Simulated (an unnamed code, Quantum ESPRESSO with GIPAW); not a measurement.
## SO2: NMR parameters from first principles

The task is to compute the NMR parameters of SO2 site by site.

Main program and level: Quantum ESPRESSO with GIPAW 8.0dev (patched build); DFT, PBE, plane-wave PAW (pslibrary 1.0.0 recipes), scalar-relativistic, GIPAW; a patched development version of the program.

## 1. The starting structure

It takes space group Aea2 (No. 41, orthorhombic). The conventional cell has a = 6.430 Å, b = 6.245 Å, c = 6.634 Å, α = 90.00°, β = 90.00°, γ = 90.00°. Nearest to S lie 2 O at 1.46 Å. Nearest to O lie 1 S at 1.46 Å. Farther neighbours and most contacts between anions are not listed.

The cell is an entry of the Crystallography Open Database; it need not be the form that is stable at ambient conditions.

This structure had its atoms and cell relaxed beforehand (DFT, PBE, plane-wave PAW (pslibrary 1.0.0 recipes), Quantum ESPRESSO with GIPAW), starting from the database entry, since shieldings follow bond lengths closely.

## 2. Ground state

GIPAW is a response on top of the ground state, so the wavefunctions come first. Their errors pass straight into the induced current, hence the tight threshold. No empty states are asked for: the response is solved without them. The mesh has a spacing of 0.35 Å⁻¹ at most. The PAW files were made with ld1.x from the pslibrary 1.0.0 recipes, with GIPAW reconstruction switched on.

File scf.in:

```
&control
  calculation = 'scf'
  prefix = 'x'
  outdir = './tmp/'
  pseudo_dir = './'
/
&system
  ibrav = 0
  nat = 6
  ntyp = 2
  ecutwfc = 55
  ecutrho = 330
  nbnd = 18
/
&electrons
  conv_thr = 1.0d-10
  mixing_beta = 0.7
  electron_maxstep = 100
/
ATOMIC_SPECIES
  S 32.060 S.pbe-n-kjpaw_psl.1.0.0-gipaw.UPF
  O 15.999 O.pbe-n-kjpaw_psl.1.0.0-gipaw.UPF
CELL_PARAMETERS angstrom
  6.42978959 0.00000000 0.00000000
  0.00000000 3.12270245 3.31716704
  0.00000000 -3.12270245 3.31716704
ATOMIC_POSITIONS crystal
  S 0.50000000 0.50250449 0.50250449
  S -0.00000000 0.00250449 0.00250449
  O 0.63382020 0.47155443 0.76194108
  O 0.36617980 0.76194108 0.47155443
  O 0.86617980 0.97155443 0.26194108
  O 0.13382020 0.26194108 0.97155443
K_POINTS automatic
  3 4 4 0 0 0
```

Run with:

```sh
> mpirun -np 2 pw.x -nk 2 -in scf.in > scf.out
```

The log of the run:

```text
using ibrav=0 with symmetry is DISCOURAGED, use correct ibrav instead

     bravais-lattice index     =            0
     lattice parameter (alat)  =      12.1505  a.u.
     unit-cell volume          =     898.9205 (a.u.)^3
     number of atoms/cell      =            6
     number of atomic types    =            2
     number of electrons       =        36.00
     number of Kohn-Sham states=           18
     kinetic-energy cutoff     =      55.0000  Ry
     charge density cutoff     =     330.0000  Ry
     scf convergence threshold =      1.0E-10
     mixing beta               =       0.7000
     number of iterations used =            8  plain     mixing
     Exchange-correlation= SLA-PW-PBX-PBC
                           (   1   4   3   4   0   0   0)
[...]
S                 6.00    32.06000     S ( 1.00)
     O                 6.00    15.99900     O ( 1.00)

      4 Sym. Ops. (no inversion) found ( 2 have fractional translation)
[...]
number of k points=    14
[...]
Dense  grid:    90909 G-vectors     FFT dimensions: (  72,  50,  50)

     Smooth grid:    49615 G-vectors     FFT dimensions: (  60,  48,  48)

     Check: negative core charge=   -0.000003

     Initial potential from superposition of free atoms

     starting charge      35.9999, renormalised to      36.0000
     Starting wfcs are   24 randomized atomic wfcs

     Self-consistent Calculation

     iteration #  1     ecut=    55.00 Ry     beta= 0.70
     Davidson diagonalization with overlap
     ethr =  1.00E-02,  avg # of iterations =  4.1

     total energy              =    -297.60492172 Ry
     estimated scf accuracy    <       1.98700781 Ry

     iteration #  2     ecut=    55.00 Ry     beta= 0.70
     Davidson diagonalization with overlap
     ethr =  5.52E-03,  avg # of iterations =  9.1

     total energy              =    -298.73692378 Ry
     estimated scf accuracy    <       2.46579136 Ry

     iteration #  3     ecut=    55.00 Ry     beta= 0.70
     Davidson diagonalization with overlap
     ethr =  5.52E-03,  avg # of iterations =  1.7

     total energy              =    -298.53306187 Ry
     estimated scf accuracy    <       0.75660447 Ry

[...]
total energy              =    -299.10736270 Ry
[...]
iteration # 47     ecut=    55.00 Ry     beta= 0.70
     Davidson diagonalization with overlap
     ethr =  5.82E-12,  avg # of iterations =  3.6

     total energy              =    -299.10736270 Ry
     estimated scf accuracy    <          5.7E-10 Ry

     iteration # 48     ecut=    55.00 Ry     beta= 0.70
     Davidson diagonalization with overlap
     ethr =  1.57E-12,  avg # of iterations =  6.8

     End of self-consistent calculation
     [one-electron energies left out]

!    total energy              =    -299.10736270 Ry
     total all-electron energy =     -2198.697157 Ry
     estimated scf accuracy    <          2.3E-11 Ry

     The total energy is the sum of the following terms:
     one-electron contribution =    -112.18397077 Ry
     hartree contribution      =      70.44555965 Ry
     xc contribution           =     -39.74355459 Ry
     ewald contribution        =     -87.05070499 Ry
     one-center paw contrib.   =    -130.57469201 Ry

     convergence has been achieved in  48 iterations
[...]
JOB DONE.
```

It converged in 48 cycles to an estimated accuracy of 2e-11 Ry, on 14 irreducible k-points.

## 3. Shieldings

A uniform field breaks periodicity, so gipaw.x applies it as a wave of small q and takes the limit. It solves for the first-order states, builds the induced current and gets the field at each nucleus by Biot–Savart; the PAW spheres add what the smooth waves miss near the nuclei. pawproj makes the reconstruction use the PAW data sets' own projectors.

File nmr.in:

```
&inputgipaw
  job = 'nmr'
  prefix = 'x'
  tmp_dir = './tmp/'
  restart_mode = 'from_scratch'
  verbosity = 'low'
  q_gipaw = 0.01
  spline_ps = .true.
  conv_threshold = 1.0d-14
  use_nmr_macroscopic_shape = .true.
  pawproj(1) = .true.
  pawproj(2) = .true.
/
```

Run with:

```sh
> mpirun -np 2 gipaw.x -nk 2 -in nmr.in > nmr.out
```

The log of the run:

```text
[banner, memory and clock lines left out]
[a note of our patched build left out]

     Parallelizing q-star over 1 images

     IMPORTANT: XC functional enforced from input :
     Exchange-correlation= PBE
                           (   1   4   3   4   0   0   0)
     Any further DFT definition will be discarded
     Please, verify this is what you really want

     Check: negative core charge=   -0.000003
[...]
alpha_pv=     41.9822 eV

     spline_ps is .false., expect some extrapolation errors

     q-space interpolation up to    66.00 Rydberg

     GIPAW job: nmr
     NMR macroscopic correction: yes
             0.6667          0.0000          0.0000
             0.0000          0.6667          0.0000
             0.0000          0.0000          0.6667
[...]
Computing the magnetic susceptibility     isolve=0    ethr=  0.1000E-13
     Starting from scratch
     k-point #    1 of     7      pool #  1
[...]
End of magnetic susceptibility calculation

     f-sum rule (1st term):
           -35.1922          0.0000          0.0000
             0.0000        -35.1864         -0.0000
             0.0000          0.0000        -35.0792

     f-sum rule (2nd term):
            -0.8045          0.0000          0.0000
             0.0000         -0.8100          0.0000
            -0.0000          0.0000         -0.9174

     f-sum rule (should be   -35.9952):
           -35.9966          0.0000          0.0000
             0.0000        -35.9964         -0.0000
            -0.0000          0.0000        -35.9965

[... susceptibilities left out ...]
     Contributions to the NMR chemical shifts: -------------------------------

     Macroscopic shape contribution in ppm:                    3.88
             3.9030          0.0000         -0.0000
             0.0000          3.8562         -0.0000
            -0.0000         -0.0000          3.8880

     Core contribution in ppm:

     Atom  1  S   pos: (  0.500000  0.000000  0.518490)  core sigma:         979.79
     Atom  2  S   pos: (  0.000000 -0.000000  0.002584)  core sigma:         979.79
     Atom  3  O   pos: (  0.633820 -0.141030  0.636368)  core sigma:         271.07
     Atom  4  O   pos: (  0.366180  0.141030  0.636368)  core sigma:         271.07
     Atom  5  O   pos: (  0.866180  0.344632  0.636368)  core sigma:         271.07
     Atom  6  O   pos: (  0.133820 -0.344632  0.636368)  core sigma:         271.07

     Bare contribution in ppm:

     Atom  1  S   pos: (  0.500000  0.000000  0.518490)  bare sigma:         -75.13
[...]
Atom  2  S   pos: (  0.000000 -0.000000  0.002584)  bare sigma:         -75.13
[...]
Atom  3  O   pos: (  0.633820 -0.141030  0.636368)  bare sigma:         -95.20
[...]
Atom  4  O   pos: (  0.366180  0.141030  0.636368)  bare sigma:         -95.20
[...]
Atom  5  O   pos: (  0.866180  0.344632  0.636368)  bare sigma:         -95.20
[...]
Atom  6  O   pos: (  0.133820 -0.344632  0.636368)  bare sigma:         -95.20
[...]
Diamagnetic contribution in ppm:

     Atom  1  S   pos: (  0.500000  0.000000  0.518490)  dia sigma:          -5.87
[...]
Atom  2  S   pos: (  0.000000 -0.000000  0.002584)  dia sigma:          -5.87
[...]
Atom  3  O   pos: (  0.633820 -0.141030  0.636368)  dia sigma:          16.57
[...]
Atom  4  O   pos: (  0.366180  0.141030  0.636368)  dia sigma:          16.57
[...]
Atom  5  O   pos: (  0.866180  0.344632  0.636368)  dia sigma:          16.57
[...]
Atom  6  O   pos: (  0.133820 -0.344632  0.636368)  dia sigma:          16.57
[...]
Paramagnetic contribution in ppm:

     Atom  1  S   pos: (  0.500000  0.000000  0.518490)  para sigma:       -1249.94
[...]
Atom  2  S   pos: (  0.000000 -0.000000  0.002584)  para sigma:       -1249.94
[...]
Atom  3  O   pos: (  0.633820 -0.141030  0.636368)  para sigma:        -282.09
[...]
Atom  4  O   pos: (  0.366180  0.141030  0.636368)  para sigma:        -282.09
[...]
Atom  5  O   pos: (  0.866180  0.344632  0.636368)  para sigma:        -282.09
[...]
Atom  6  O   pos: (  0.133820 -0.344632  0.636368)  para sigma:        -282.09
[...]
Paramagnetic US occ-occ contribution in ppm:

     Atom  1  S   pos: (  0.500000  0.000000  0.518490)  para_oo sigma:          -4.99
[...]
Atom  2  S   pos: (  0.000000 -0.000000  0.002584)  para_oo sigma:          -4.99
[...]
Atom  3  O   pos: (  0.633820 -0.141030  0.636368)  para_oo sigma:          -3.33
[...]
Atom  4  O   pos: (  0.366180  0.141030  0.636368)  para_oo sigma:          -3.33
[...]
Atom  5  O   pos: (  0.866180  0.344632  0.636368)  para_oo sigma:          -3.33
[...]
Atom  6  O   pos: (  0.133820 -0.344632  0.636368)  para_oo sigma:          -3.33
[...]
Paramagnetic US L_R Q_R contribution in ppm:

     Atom  1  S   pos: (  0.500000  0.000000  0.518490)  para_lq sigma:          34.99
[...]
Atom  2  S   pos: (  0.000000 -0.000000  0.002584)  para_lq sigma:          34.99
[...]
Atom  3  O   pos: (  0.633820 -0.141030  0.636368)  para_lq sigma:        -231.85
[...]
Atom  4  O   pos: (  0.366180  0.141030  0.636368)  para_lq sigma:        -231.85
[...]
Atom  5  O   pos: (  0.866180  0.344632  0.636368)  para_lq sigma:        -231.85
[...]
Atom  6  O   pos: (  0.133820 -0.344632  0.636368)  para_lq sigma:        -231.85
[...]
Total NMR chemical shifts in ppm: ---------------------------------------
     (adopting the Simpson convention for anisotropy and asymmetry)-----------

     Atom  1  S   pos: (  0.500000  0.000000  0.518490)  Total sigma:        -317.27
          -336.2962        237.6186         -0.0000
           236.2974       -361.3272          0.0000
            -0.0000          0.0000       -254.1862

     S       1    anisotropy:   -403.25    eta:    0.5307
[...]
Atom  2  S   pos: (  0.000000 -0.000000  0.002584)  Total sigma:        -317.27
[... its tensor is left out ...]
     Atom  3  O   pos: (  0.633820 -0.141030  0.636368)  Total sigma:        -320.94
          -282.1894        342.4958        245.7388
           343.1929       -318.3935       -259.9094
           147.6464       -157.3025       -362.2331

     O       3    anisotropy:   -752.03    eta:    0.4520
[...]
Atom  4  O   pos: (  0.366180  0.141030  0.636368)  Total sigma:        -320.94
[... its tensor is left out ...]
     Atom  5  O   pos: (  0.866180  0.344632  0.636368)  Total sigma:        -320.94
[... its tensor is left out ...]
     Atom  6  O   pos: (  0.133820 -0.344632  0.636368)  Total sigma:        -320.94
[... its tensor is left out ...]
```

The f-sum rule is met to 0.0014 of 36.0 (0.004 %). Converged shieldings require that this miss be small, but a small miss does not prove them.

From the symmetric part of each tensor, with principal values σ11 ≤ σ22 ≤ σ33: σ_iso is their mean, the span is σ33 − σ11 and the skew 3(σ_iso − σ22)/span. (gipaw.x prints an anisotropy in another convention.)

```
site  atom no.  atoms in cell  σ_iso (ppm)  span (ppm)   skew
   S         1              2       -321.2       474.6  -0.40
   O         3              4       -324.8       865.3  -0.48
```

The printed totals hold a macroscopic shape term of 3.9 ppm, which is taken off the shieldings here and below (some reference lines add a sphere's term back, as they say). It is the term of a spherical sample, from the valence susceptibility, a rough estimate, since the susceptibility converges slowly and lacks part of the PAW terms. Differences within the crystal don't depend on it, but shieldings of different compounds can't be compared to better than a few ppm without it.

In this run the largest span is that of O (site symmetry 1), with principal values -826.2, -187.4 and 39.2 ppm.

How the isotropic values are made up (ppm). The core part is that of the free atom's core; bare is the current of the smooth valence states; the last two are what the PAW spheres add to the diamagnetic and the paramagnetic current:

```
site   core   bare  reconstruction, dia  reconstruction, para
   S  979.8  -75.1                 -5.9               -1219.9
   O  271.1  -95.2                 16.6                -517.3
```

## 4. Field gradients

17O and 33S have a quadrupole moment, which couples to the field gradient and broadens the lines. The gradient is a property of the ground-state density and needs no response; it is taken from a second code that counts the whole PAW charge. C_Q = eQV_zz/h, with Q = -0.02558 barn for 17O, -0.0694 barn for 33S.

This step: DFT, PBE, plane-wave PAW, default files (PAW set soft_2), scalar-relativistic, field gradients (unnamed code), on the same atoms.

File input.yaml:

```yaml
crystal:
  lattice:
    - [6.429789593, 0.0, 0.0]
    - [0.0, 3.12270245, 3.317167038]
    - [0.0, -3.12270245, 3.317167038]
  atoms:
    - { symbol: S, position: [0.5, 0.5025044903, 0.5025044903] }
    - { symbol: S, position: [0.0, 0.0025044903, 0.0025044903] }
    - { symbol: O, position: [0.6338202018, 0.4715544301, 0.7619410795] }
    - { symbol: O, position: [0.3661797982, 0.7619410795, 0.4715544301] }
    - { symbol: O, position: [0.8661797982, 0.9715544301, 0.2619410795] }
    - { symbol: O, position: [0.1338202018, 0.2619410795, 0.9715544301] }
kpoints:
  mp_grid: { grid: [3, 4, 4] }
scf:
  occupations: { method: fixed }
hamiltonian:
  xc: pbe
output:
  forces: false
  stress: false
  efg: { quadrupole_moments_barn: { S: -0.0694, O: -0.02558 } }
  write_density: true
  write_potential: true
  elf: true
  volumetric_format: npy
```

Run with:

```sh
> dft run input.yaml --threads 2 --pin off --max-ram 4096MiB --backend cpu --events-out ev --progress --plain --runs-dir out
```

The log of the run:

```text
[... set-up, SCF cycles and energies left out ...]
--- PAW observables at the nuclei: V_zz in 10²¹ V/m², potentials from the cell's mean, atoms counted from 1 ---
  atom   1  S  V_zz =   -15.067150   η = 0.6110   by run symmetry: allowed   C_q = +25.2840 MHz
  atom   2  S  V_zz =   -15.067150   η = 0.6110   by run symmetry: allowed   C_q = +25.2840 MHz
  atom   3  O  V_zz =   -11.229061   η = 0.0918   by run symmetry: allowed   C_q = +6.9454 MHz
  atom   4  O  V_zz =   -11.229061   η = 0.0918   by run symmetry: allowed   C_q = +6.9454 MHz
  atom   5  O  V_zz =   -11.229061   η = 0.0918   by run symmetry: allowed   C_q = +6.9454 MHz
  atom   6  O  V_zz =   -11.229061   η = 0.0918   by run symmetry: allowed   C_q = +6.9454 MHz
--- Band table (eV; the first three rows and the last of 14) ---
  k-point 0: bands = ["-22.4312", "-22.3327", "-19.9844", "-19.9536", "-9.8090", "-9.5107", "-6.2539", "-6.1400", "-5.8043", "-5.6850", "-5.6655", "-5.5826", "-3.3633", "-2.8953", "-2.5236", "-2.3819", "-2.2495", "-1.8974", "1.4312", "1.6807", "5.4276", "6.5635", "7.0710", "7.7223"]
  k-point 1: bands = ["-22.4102", "-22.3403", "-19.9831", "-19.9616", "-9.8355", "-9.6324", "-6.1884", "-6.1170", "-5.9353", "-5.8686", "-5.5405", "-5.4855", "-3.2421", "-2.9379", "-2.5147", "-2.4544", "-2.0268", "-1.8389", "1.5623", "1.7179", "5.5522", "6.6254", "6.6731", "7.5715"]
  k-point 2: bands = ["-22.3686", "-22.3686", "-19.9757", "-19.9757", "-9.8054", "-9.8054", "-6.1027", "-6.1027", "-5.9902", "-5.9902", "-5.4773", "-5.4773", "-3.0624", "-3.0624", "-2.4919", "-2.4919", "-1.8126", "-1.8126", "1.7521", "1.7521", "5.9729", "5.9729", "6.9358", "6.9358"]
  k-point 13: bands = ["-22.3663", "-22.3436", "-19.9896", "-19.9748", "-9.9386", "-9.9243", "-6.2390", "-6.0692", "-5.9951", "-5.7413", "-5.6318", "-5.5618", "-3.2060", "-2.9263", "-2.4395", "-2.3534", "-1.5908", "-1.5197", "1.9045", "1.9748", "5.2781", "6.3718", "6.4170", "6.9424"]

[the lines on potentials at the nuclei are left out]
```

Elapsed: 2.4 s, on 2 threads; peak memory 0.32 GiB; 4.4 s of CPU time.

The same from gipaw.x, job efg, which warns that it leaves out the neighbours' augmentation charge. V_zz in 10²¹ V/m²:

```
site  unnamed  gipaw.x  η_Q, first  η_Q, second
   S  -15.067  -14.894        0.61         0.61
   O  -11.229  -11.067        0.09         0.20
```

Gradients over 0.05 agree within 2 %.

The coupling of 33S on S (spin 3/2, C_Q 25.28 MHz) is strong: ν_Q = 3C_Q/[2I(2I−1)] reaches 41 % of the Zeeman splitting at 9.4 T. Second-order theory fails there; such lines are recorded static at high field, or by NQR.

## 5. Sites, surroundings and shifts

Covalently bonded atoms count as neighbours within 1.18 times the sum of their radii. Otherwise a cation's neighbours lie within 1.2 times its shortest bond (1.3 for large cations, each anion's radius taken off where they differ), and an anion's are the cations that count it.

```
site  atom no.  atoms in cell       surroundings  bonds (Å)  σ_iso (ppm)  C_Q (MHz)   η_Q
   S         1              2                SO2      1.462       -321.2       25.3  0.61
   O         3              4  non-bridging on S      1.462       -324.8       6.95  0.09
```

(Continued in part 2 of 2.)

[Banner, clock, file and message-heading lines were taken out of the pw.x and gipaw.x logs.]

[Logs are printed without paths, hosts, clocks, repeated set-up lines and the standing remarks that a program may print on its own settings, such as how far it seeks lower states.]

[Hosts, paths, dates, database ids (printed as entryN), source tags and the programs' standing remarks are cut or masked in the printed files.]

[Where no reference line passes its bar on scatter, no shift is given, so a measured shift of this compound may stand uncompared.]
